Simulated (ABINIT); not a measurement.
CaH2O2 (C2), treated twice.

```
Ca H O
1.0
     3.15849   -1.79572    0.00000
     3.15849    1.79572    0.00000
    -0.63256    0.00000    4.97112
Ca H O
1 2 2
Direct
  0.94503 0.05496 0.00000
  0.14691 0.43086 0.58347
  0.56913 0.85309 0.41653
  0.25406 0.36124 0.76970
  0.63876 0.74594 0.23030
```

The cell and positions are those that the Materials Project relaxed with its own functionals (PBE, PBE+U or r2SCAN), kept fixed.

The first (ABINIT, G0W0 on LDA, norm-conserving files, 4×4×2 mesh, 49 bands, screening to 106.1 eV, Godby-Needs plasmon pole) moved the gap on the mesh from 3.93 eV to 6.56 eV.

What gap does the second give (ABINIT, evGW on LDA, norm-conserving files, 4×4×2 mesh, 49 bands, screening to 106.1 eV, Godby-Needs plasmon pole, carried to self-consistency)?

7.72 eV, that is +1.16 eV from the first. Updating W too weakens the screening and widens the gap further.

The 4×4×2 mesh is coarse for this cell, which bears on the long-range parts of exchange and screening.

In the updated screening the q = 0 part is built from Kohn-Sham bands under a rigid shift, the other q from the quasiparticle levels.

Wall times in the study that this comes from, which may hold more runs than are used here (ABINIT, LDA, CaH2O2, 5 atoms, cutoff 36 Ha), all on 4 MPI ranks of Arm Neoverse V1, shared host:

| run | k-mesh | bands | screening cutoff | frequencies | runs | wall time |
| --- | --- | --- | --- | --- | --- | --- |
| SCF | 6×6×4 | – | – | – | 1 | 38 s |
| states at fixed density | 4×4×2 | 53 | – | – | 1 | 19 s |
| screening | 4×4×2 | 49 | 3.9 Ha | plasmon pole | 1 | 19 s |
| G0W0 self-energy | 4×4×2 | 49 | 3.9 Ha | plasmon pole | 1 | 4.5 s |
| screening, one cycle | 4×4×2 | 49 | 3.9 Ha | plasmon pole | 8 | 6.4 to 16 s each |
| evGW self-energy, one cycle | 4×4×2 | 49 | 3.9 Ha | plasmon pole | 4 | 55 s each |

Each time is that of one step. Some steps read the files of earlier runs, which need not all be listed here.

[Paths, hosts, dates, memory and timing lines, banners, echoed tables and standing remarks are left out of the program output.]

[Logs are printed without paths, hosts, clocks, repeated set-up lines and the standing remarks that a program may print on its own settings, such as how far it seeks lower states.]

[Runs of the session that timed out or met a known fault of the program may be left out.]

[Hosts, paths, dates, database ids (printed as entryN), source tags and the programs' standing remarks are cut or masked in the printed files.]

[G0W0 gaps are taken among the corrected bands and points alone; a level outside them can change the order at an edge.]

[Where the unnamed code stands beside ABINIT at settings called matched, ABINIT's density can come from a denser mesh and the files from another edition; pairs whose starting gaps differed by over 0.03 eV were left out, so agreement reads better than it is.]
